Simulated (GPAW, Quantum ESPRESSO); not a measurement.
## Near-edge structure at the Si K edge of SiOs (Pm-3m)

Aim: the Si K edge of SiOs (Pm-3m) by two routes, a Lanczos recursion (XSpectra) and a sum over empty bands (GPAW), to see which features are robust.

Program: Quantum ESPRESSO 7.5. Level of theory: core-hole supercells, plane-wave PAW LDA, without spin-orbit coupling (first program; GPAW 26.7.0 follows as the second). Results are calculated unless marked as measured.

**1. Set-up**

Symmetry: Pm-3m, No. 221, cubic system. Conventional cell: a = 2.938 Å, b = 2.938 Å, c = 2.938 Å, α = 90.00°, β = 90.00°, γ = 90.00°. Nearest to Os lie 8 Si at 2.54 Å. Nearest to Si lie 8 Os at 2.54 Å. Farther neighbours are not listed.

**2. The field without a hole (Quantum ESPRESSO)**

The ground state comes first: it tells whether the system has a gap, which decides how the excited electron is treated.

Input file scf.in:

```
&control
   calculation='scf', prefix='x', pseudo_dir='../pp', outdir='tmp', tprnfor=.true.
/
&system
   ibrav=0, nat=2, ntyp=2, nbnd=14
   ecutwfc=54, ecutrho=300
   occupations='smearing', smearing='mv', degauss=0.015
/
&electrons
   conv_thr=2.0e-08, electron_maxstep=120
   mixing_beta=0.5
/
ATOMIC_SPECIES
Os 1.0 Os.lda-spn-kjpaw.UPF
Si3 1.0 Si.lda-nl-kjpaw.UPF
CELL_PARAMETERS angstrom
  2.93778900 0.00000000 0.00000000
  0.00000000 2.93778900 0.00000000
  0.00000000 0.00000000 2.93778900
ATOMIC_POSITIONS crystal
Os   0.00000000 0.00000000 0.00000000
Si3  0.50000000 0.50000000 0.50000000
K_POINTS automatic
9 9 9 0 0 0
```

Input file Os.lda-spn-kjpaw.ld1.in:

```
&input
   title='Os', zed=76., rel=1, iswitch=3, dft='PZ',
   config='[Xe] 4f14 6s2 6p0 5d6'
/
&inputp
   file_pseudopw='Os.lda-spn-kjpaw.UPF', author='',
   lpaw=.true.,
   pseudotype=3,
   lloc=-1,
   rcloc=2.1,
   which_augfun='PSQ',
   rmatch_augfun_nc=.true.,
   nlcc=.true.,
   new_core_ps=.true.,
   rcore=1.2,
   tm=.true.,
   lgipaw_reconstruction=.true., use_paw_as_gipaw=.true.
/
6
5S  1  0  2.00  0.00  1.00  1.30  0.0
6S  2  0  2.00  0.00  1.00  1.30  0.0
5P  2  1  6.00  0.00  1.10  1.30  0.0
6P  3  1  0.00 -2.40  1.10  1.30  0.0
5D  3  2  6.00  0.00  1.50  1.70  0.0
5D  3  2  0.00  0.05  1.50  1.70  0.0
```

Input file Si.lda-nl-kjpaw.ld1.in:

```
&input
   title='Si', zed=14., rel=1, iswitch=3, dft='PZ',
   config='[Ne] 3s2 3p2 3d-1'
/
&inputp
   file_pseudopw='Si.lda-nl-kjpaw.UPF', author='',
   lpaw=.true.,
   pseudotype=3,
   lloc=2,
   which_augfun='PSQ',
   rmatch_augfun_nc=.true.,
   nlcc=.true.,
   new_core_ps=.true.,
   rcore=1.4,
   tm=.true.,
   lgipaw_reconstruction=.true., use_paw_as_gipaw=.true.
/
5
3S  1  0  2.00  0.00  1.60  1.80  0.0
3S  1  0  0.00  6.00  1.60  1.80  0.0
3P  2  1  2.00  0.00  1.60  1.80  0.0
3P  2  1  0.00  6.00  1.60  1.80  0.0
3D  3  2  0.00  0.10  1.70  1.70  0.0
```

On the command line:

```console
$ OMP_NUM_THREADS=1 mpirun --oversubscribe --bind-to none -np 4 pw.x -nk 4 -in scf.in > scf.out
```

The program printed:

```text
     [... banner and references ...]
using ibrav=0 with symmetry is DISCOURAGED, use correct ibrav instead

     G-vector sticks info
     --------------------

     Using Slab Decomposition

     bravais-lattice index     =            0
     lattice parameter (alat)  =       5.5516  a.u.
     unit-cell volume          =     171.1033 (a.u.)^3
     number of atoms/cell      =            2
     number of atomic types    =            2
     number of electrons       =        20.00
     number of Kohn-Sham states=           14
     kinetic-energy cutoff     =      54.0000  Ry
     charge density cutoff     =     300.0000  Ry
     scf convergence threshold =      2.0E-08
     mixing beta               =       0.5000
     number of iterations used =            8  plain     mixing
     Exchange-correlation= SLA  PZ   NOGX NOGC
                           (   1   1   0   0   0   0   0)

     celldm(1)=   5.551617  celldm(2)=   0.000000  celldm(3)=   0.000000
     celldm(4)=   0.000000  celldm(5)=   0.000000  celldm(6)=   0.000000

     crystal axes: (cart. coord. in units of alat)
               a(1) = (   1.000000   0.000000   0.000000 )
               a(2) = (   0.000000   1.000000   0.000000 )
               a(3) = (   0.000000   0.000000   1.000000 )

     reciprocal axes: (cart. coord. in units 2 pi/alat)
               b(1) = (  1.000000  0.000000  0.000000 )
               b(2) = (  0.000000  1.000000  0.000000 )
               b(3) = (  0.000000  0.000000  1.000000 )

     PseudoPot. #1 for Os:     Pseudo is Projector augmented-wave + core cor, Zval = 16.0

     PseudoPot. #2 for Si:     Pseudo is Projector augmented-wave + core cor, Zval =  4.0

     atomic species   valence    mass     pseudopotential
     Os               16.00     1.00000     Os( 1.00)
     Si3               4.00     1.00000     Si( 1.00)

     48 Sym. Ops., with inversion, found

   Cartesian axes

     site n.     atom                  positions (alat units)
         1        Os     tau(   1) = (   0.0000000   0.0000000   0.0000000  )
         2        Si3    tau(   2) = (   0.5000000   0.5000000   0.5000000  )

     number of k points=    35  Marzari-Vanderbilt smearing, width (Ry)=  0.0150
                       cart. coord. in units 2pi/alat
        k(    1) = (   0.0000000   0.0000000   0.0000000), wk =   0.0027435
        k(    2) = (   0.0000000   0.0000000   0.1111111), wk =   0.0164609
        k(    3) = (   0.0000000   0.0000000   0.2222222), wk =   0.0164609
        k(    4) = (   0.0000000   0.0000000   0.3333333), wk =   0.0164609
        k(    5) = (   0.0000000   0.0000000   0.4444444), wk =   0.0164609
[...]
k(   33) = (   0.3333333   0.3333333   0.4444444), wk =   0.0658436
        k(   34) = (   0.3333333   0.4444444   0.4444444), wk =   0.0658436
        k(   35) = (   0.4444444   0.4444444   0.4444444), wk =   0.0219479

     Dense  grid:    15155 G-vectors     FFT dimensions: (  32,  32,  32)

     Smooth grid:     9093 G-vectors     FFT dimensions: (  25,  25,  25)

     Initial potential from superposition of free atoms

     starting charge      19.9993, renormalised to      20.0000
     Starting wfcs are   14 randomized atomic wfcs
     Checking if some PAW data can be deallocated...

     per-process dynamical memory:    19.5 Mb

     Self-consistent Calculation

     iteration #  1     ecut=    54.00 Ry     beta= 0.50
     Davidson diagonalization with overlap
     ethr =  1.00E-02,  avg # of iterations =  3.7

     Threshold (ethr) on eigenvalues was too large:
     Diagonalizing with lowered threshold

     Davidson diagonalization with overlap
     ethr =  1.09E-04,  avg # of iterations =  3.1

     total energy              =    -858.59424884 Ry
     estimated scf accuracy    <       0.02277835 Ry

     iteration #  2     ecut=    54.00 Ry     beta= 0.50
     Davidson diagonalization with overlap
     ethr =  1.14E-04,  avg # of iterations =  1.2

     total energy              =    -858.59401832 Ry
     estimated scf accuracy    <       0.00337765 Ry

     iteration #  3     ecut=    54.00 Ry     beta= 0.50
     Davidson diagonalization with overlap
     ethr =  1.69E-05,  avg # of iterations =  2.5

     total energy              =    -858.59433426 Ry
     estimated scf accuracy    <       0.00023723 Ry

     iteration #  4     ecut=    54.00 Ry     beta= 0.50
     Davidson diagonalization with overlap
     ethr =  1.19E-06,  avg # of iterations =  2.7

     total energy              =    -858.59436598 Ry
     estimated scf accuracy    <       0.00003167 Ry

     iteration #  5     ecut=    54.00 Ry     beta= 0.50
     Davidson diagonalization with overlap
     ethr =  1.58E-07,  avg # of iterations =  2.0

     total energy              =    -858.59437007 Ry
     estimated scf accuracy    <       0.00000059 Ry

     iteration #  6     ecut=    54.00 Ry     beta= 0.50
     Davidson diagonalization with overlap
     ethr =  2.95E-09,  avg # of iterations =  2.3

     total energy              =    -858.59437021 Ry
     estimated scf accuracy    <       0.00000003 Ry

     iteration #  7     ecut=    54.00 Ry     beta= 0.50
     Davidson diagonalization with overlap
     ethr =  1.59E-10,  avg # of iterations =  2.3

     End of self-consistent calculation

          k = 0.0000 0.0000 0.0000 (  1189 PWs)   bands (ev):

   -65.7043 -24.9786 -24.9786 -24.9786   6.5311  15.0007  15.0007  20.0702
    20.0702  20.0702  22.8017  22.8017  22.8017  29.8254

          k = 0.0000 0.0000 0.1111 (  1161 PWs)   bands (ev):

   -65.7029 -25.0113 -24.9756 -24.9756   6.7894  15.0208  15.1057  19.4190
    19.4190  20.1192  22.0016  23.6154  23.6154  29.8053

          k = 0.0000 0.0000 0.2222 (  1149 PWs)   bands (ev):

   -65.6995 -25.0939 -24.9684 -24.9684   7.5375  14.7302  15.3904  18.3891
    18.3891  20.2459  21.0526  25.1538  25.1538  28.2054

          k = 0.0000 0.0000 0.3333 (  1161 PWs)   bands (ev):

   -65.6957 -25.1869 -24.9602 -24.9602   8.7066  13.5907  15.7552  17.5803
    17.5803  20.3961  21.2838  26.7242  26.8808  26.8808

          k = 0.0000 0.0000 0.4444 (  1153 PWs)   bands (ev):

   -65.6932 -25.2467 -24.9549 -24.9549  10.2023  11.9214  16.0244  17.1494
    17.1494  20.4981  22.0952  25.8482  28.7205  28.7205

[...]
k = 0.3333 0.3333 0.4444 (  1142 PWs)   bands (ev):

   -65.6765 -25.1963 -25.1346 -25.1310  11.7352  13.8191  13.8246  18.4563
    18.9963  20.0445  20.5159  23.2051  26.3105  27.9969

          k = 0.3333 0.4444 0.4444 (  1125 PWs)   bands (ev):

   -65.6740 -25.1895 -25.1888 -25.1262  12.0850  13.5518  13.6090  18.8366
    19.0083  20.8400  20.9268  23.0748  24.9038  28.1143

          k = 0.4444 0.4444 0.4444 (  1127 PWs)   bands (ev):

   -65.6716 -25.1829 -25.1819 -25.1819  12.7273  13.1977  13.1977  17.6335
    21.1723  21.1723  21.6710  23.8305  23.8305  28.3814

     the Fermi energy is    20.8243 ev

!    total energy              =    -858.59437022 Ry
     total all-electron energy =    -35067.090441 Ry
     estimated scf accuracy    <          1.3E-09 Ry
     smearing contrib. (-TS)   =      -0.00012553 Ry
     internal energy E=F+TS    =    -858.59424469 Ry

     The total energy is F=E-TS. E is the sum of the following terms:
     one-electron contribution =     -38.16422730 Ry
     hartree contribution      =      34.03031246 Ry
     xc contribution           =     -43.10555159 Ry
     ewald contribution        =    -157.50235979 Ry
     one-center paw contrib.   =    -653.85241847 Ry

     convergence has been achieved in   7 iterations

     Forces acting on atoms (cartesian axes, Ry/au):

     atom    1 type  1   force =     0.00000000    0.00000000    0.00000000
     atom    2 type  2   force =     0.00000000    0.00000000    0.00000000

     Total force =     0.000000     Total SCF correction =     0.000000

     XML data file, charge density, pseudopotentials, collected wavefunctions

=------------------------------------------------------------------------------=
   JOB DONE.
=------------------------------------------------------------------------------=
```

It took 2.3 s on 4 MPI ranks of Arm Neoverse V2, shared host; peak memory 0.06 GiB; 8.8 s of CPU time.

Absorbing atoms carry a label of their own (element plus a letter or digit), as the spectrum program needs them as separate species.

On this mesh the highest filled and lowest empty levels lie 0.32 eV apart, but the smearing tails reach them, so the set-up went on as for a metal, with the excited electron kept in a neutral cell.

**3. Spectrum without a core hole, Si atom 2 (Quantum ESPRESSO)**

Without a hole the spectrum is the empty density of states of the right symmetry on the absorber, weighted by matrix elements. It needs only the small cell and serves as the baseline.

The absorber has 8 Os at 2.54 Å and 6 Si at 2.94 Å (cube and octahedron, as in bcc, site symmetry m-3m).

Input file xspectra.in:

```
&input_xspectra
   calculation='xanes_dipole', edge='K'
   prefix='x', outdir='tmp', xiabs=2, xe0=20.8243
   xonly_plot=.false., x_save_file='xanes.sav'
   xniter=3000, xcheck_conv=20, xerror=0.005
   xcoordcrys=.false., xepsilon(1)=1, xepsilon(2)=0, xepsilon(3)=0
/
&plot
   xnepoint=413, xemin=-10, xemax=45, terminator=.true., cut_occ_states=.true.
   xgamma=0.4
/
&pseudos
   filecore='../Si.wfc'
/
&cut_occ
   cut_desmooth=0.1, cut_stepl=0.05, cut_stepu=0.05, cut_ierror=1e-5
/
10 10 10 0 0 0
```

On the command line:

```console
$ OMP_NUM_THREADS=1 mpirun --oversubscribe --bind-to none -np 4 xspectra.x -nk 4 -in xspectra.in > xspectra.out
```

The program printed:

```text
     [... banner and references ...]
Reading input_file

     calculation: xanes_dipole

     xepsilon  [cartesian coordinates]:   1.000000   0.000000   0.000000

     xonly_plot: FALSE
        => complete calculation: Lanczos + spectrum plot

     filecore (core-wavefunction file): ../Si.wfc

     main plot parameters:
        cut_occ_states: TRUE
        gamma_mode:  constant
        -> using xgamma [eV]:  0.40
        xemin [eV]: -10.00
        xemax [eV]:  45.00
        xnepoint:  413
        xe0 [eV]:  20.824300 (energy zero read in input file)

[...]
Results of STEP 1 successfully written in x_save_file
     x_save_file name:
     ->  xanes.sav
     x_save_file version:  2

     ... End STEP 1 ...

     ... Begin STEP 2 ...

     The spectrum is calculated using the following parameters:
        xe0 [eV]:   20.8243
        the occupied states are elimintate from the spectrum
        xemin [eV]: -10.00
        xemax [eV]:  45.00
        xnepoint:  413
        constant broadening parameter [eV]:    0.400
        Core level energy [eV]:  -1839.
         (from electron binding energy of neutral atoms in X-ray data booklet)

     Cross-section successfully written in xanes.dat

     ... End STEP 2 ...

                                END JOB XSpectra
```

The job ended after 17 s (4 MPI ranks; peak memory 0.1 GiB).

The Si K spectrum, Si atom 2, no core hole (energy from the energy zero of the input (xe0, at the border of filled and empty states); intensity scaled to a mean of 1 over the first 20 eV; the points at xe0, where the cut of filled states can leave a spike, are interpolated):

```tsv
E (eV)	intensity
-2.0	0.05
-1.5	0.06
-1.0	0.08
-0.5	0.12
0.0	0.24
0.5	0.41
1.0	0.66
1.5	0.82
2.0	0.76
2.5	0.77
3.0	0.77
3.5	0.90
4.0	0.86
4.5	1.04
5.0	1.17
5.5	1.44
6.0	1.64
6.5	2.05
7.0	1.97
7.5	1.46
8.0	1.01
8.5	0.86
9.0	0.82
9.5	1.01
10.0	1.13
10.5	1.28
11.0	1.30
11.5	0.98
12.0	1.00
12.5	1.23
13.0	1.25
13.5	1.18
14.0	1.08
14.5	0.99
15.0	1.11
15.5	1.05
16.0	0.99
16.5	0.86
17.0	0.83
17.5	0.75
18.0	0.65
18.5	0.57
19.0	0.54
19.5	0.48
20.0	0.44
20.5	0.33
21.0	0.32
21.5	0.32
22.0	0.40
22.5	0.52
23.0	0.46
23.5	0.58
24.0	0.67
24.5	0.95
25.0	1.21
25.5	1.33
26.0	1.42
26.5	1.37
27.0	1.18
27.5	1.11
28.0	0.89
28.5	0.92
29.0	1.16
29.5	1.32
30.0	1.33
30.5	1.10
31.0	1.02
31.5	1.20
32.0	1.15
```

Main maxima below 24 eV (height): 1.5 eV (0.82), 3.5 eV (0.90), 6.7 eV (2.14), 10.8 eV (1.35), 13.0 eV (1.26) and 15.0 eV (1.12). A K edge sees empty p states on the absorber.

**4. Another broadening**

The final state's lifetime shortens with energy, so measured features broaden above the edge; the saved Lanczos coefficients are redrawn with a width that grows.

Input file xspectra_plot.in:

```
&input_xspectra
   calculation='xanes_dipole', edge='K'
   prefix='x', outdir='tmp', xiabs=2, xe0=20.8243
   xonly_plot=.true., x_save_file='xanes.sav'
   xniter=3000, xcheck_conv=20, xerror=0.005
   xcoordcrys=.false., xepsilon(1)=1, xepsilon(2)=0, xepsilon(3)=0
/
&plot
   xnepoint=413, xemin=-10, xemax=45, terminator=.true., cut_occ_states=.true.
   gamma_mode='variable', gamma_energy(1)=4, gamma_energy(2)=25, gamma_value(1)=0.3, gamma_value(2)=2.5
/
&pseudos
   filecore='../Si.wfc'
/
&cut_occ
   cut_desmooth=0.1, cut_stepl=0.05, cut_stepu=0.05, cut_ierror=1e-5
/
10 10 10 0 0 0
```

On the command line:

```console
$ OMP_NUM_THREADS=1 xspectra.x -in xspectra_plot.in > xspectra_plot.out
```

The program printed:

```text
     [... banner and references ...]
Reading input_file
     -------------------------------------------------------------------------

     calculation: xanes_dipole

     xonly_plot: TRUE
        => only the spectrum plot

     main plot parameters:
        cut_occ_states: TRUE
        gamma_mode:  variable
        -> first, constant up to point ( 4.00, 0.30) [eV]
        -> then, linear up to point (25.00, 2.50) [eV]
        -> finally, constant up to xemax
        xemin [eV]: -10.00
        xemax [eV]:  45.00
        xnepoint:  413
[...]
xemin [eV]: -10.00
        xemax [eV]:  45.00
        xnepoint:  413
        energy-dependent broadening parameter:
         -> first, constant up to point ( 4.00, 0.30) [eV]
         -> then, linear up to point (25.00, 2.50) [eV]
         -> finally, constant up to xemax
        Core level energy [eV]:  -1839.
         (from electron binding energy of neutral atoms in X-ray data booklet)

     Cross-section successfully written in xanes.dat

     -------------------------------------------------------------------------
                                END JOB XSpectra
     -------------------------------------------------------------------------
[key lines of the parts left out:]
Fermi level [eV]:  21.1723
```

Elapsed: 6.8 s, on 1 MPI rank; peak memory 0.1 GiB.

With a Lorentzian half width 0.3 eV up to 4 eV, rising linearly to 2.5 eV at 25 eV, the maxima are 1.5 eV (0.89), 2.7 eV (0.81), 3.5 eV (0.95), 6.7 eV (1.92) and 10.7 eV (1.16).

**5. Supercell without a hole, the energy reference (Quantum ESPRESSO)**

The photon energy needs a difference of total energies, so the cell and mesh of the coming hole run are first run without a hole.

Input file scf.in:

```
&control
   calculation='scf', prefix='x', pseudo_dir='../pp', outdir='tmp', tprnfor=.true.
/
&system
   ibrav=0, nat=16, ntyp=2, nbnd=99
   ecutwfc=54, ecutrho=300
   occupations='smearing', smearing='mv', degauss=0.015
/
&electrons
   conv_thr=1.6e-07, electron_maxstep=120
   mixing_beta=0.5
/
ATOMIC_SPECIES
Os 1.0 Os.lda-spn-kjpaw.UPF
Si 1.0 Si.lda-nl-kjpaw.UPF
CELL_PARAMETERS angstrom
  5.87557800 0.00000000 0.00000000
  0.00000000 5.87557800 0.00000000
  0.00000000 0.00000000 5.87557800
ATOMIC_POSITIONS crystal
Os   0.00000000 0.00000000 0.00000000
Os   0.00000000 0.00000000 0.50000000
Os   0.00000000 0.50000000 0.00000000
Os   0.50000000 0.00000000 0.00000000
Os   0.00000000 0.50000000 0.50000000
Os   0.50000000 0.00000000 0.50000000
Os   0.50000000 0.50000000 0.00000000
Os   0.50000000 0.50000000 0.50000000
Si   0.25000000 0.25000000 0.25000000
Si   0.25000000 0.25000000 0.75000000
Si   0.25000000 0.75000000 0.25000000
Si   0.75000000 0.25000000 0.25000000
Si   0.25000000 0.75000000 0.75000000
Si   0.75000000 0.25000000 0.75000000
Si   0.75000000 0.75000000 0.25000000
Si   0.75000000 0.75000000 0.75000000
K_POINTS automatic
5 5 5 0 0 0
```

On the command line:

```console
$ OMP_NUM_THREADS=1 mpirun --oversubscribe --bind-to none -np 4 pw.x -nk 4 -in scf.in > scf.out
```

The program printed:

```text
     [... banner and references ...]
[banner, memory and clock lines left out]
Found identity + (  0.0000  0.0000 -0.5000) symmetry
     This is a supercell, fractional translations are disabled
     using ibrav=0 with symmetry is DISCOURAGED, use correct ibrav instead

     G-vector sticks info

     bravais-lattice index     =            0
     lattice parameter (alat)  =      11.1032  a.u.
     unit-cell volume          =    1368.8265 (a.u.)^3
[...]
atom    3 type  1   force =     0.00000000    0.00000000    0.00000000
[...]
atom   15 type  2   force =    -0.00000023   -0.00000023    0.00000023
     atom   16 type  2   force =    -0.00000023   -0.00000023   -0.00000023

     Total force =     0.000001     Total SCF correction =     0.000083
     SCF correction compared to forces is large: reduce conv_thr to get better values

     XML data file, charge density, pseudopotentials, collected wavefunctions
[key lines of the parts left out:]
!    total energy              =   -6868.76534617 Ry
the Fermi energy is    20.3948 ev
convergence has been achieved in  10 iterations
```

It took 72 s on 4 MPI ranks; peak memory 0.31 GiB.

Reference energy: -3816896.711 eV with the cores included.

[end of part 1 of 4]

[Banner, clock and machine lines of the logs are left out without a mark of their own.]

[Logs are printed without paths, hosts, clocks, repeated set-up lines and the standing remarks that a program may print on its own settings, such as how far it seeks lower states.]

[Hosts, paths, dates, database ids (printed as entryN), source tags and the programs' standing remarks are cut or masked in the printed files.]

[Lists of maxima count a maximum above −3 eV only where it reaches 4 % of the highest in the window and stands out from its surroundings by 2 % of it (1.5 % where it reaches 55 %); shoulders and weaker maxima are passed over, and of the rest the first, up to two pre-edge ones and the few strongest are named.]
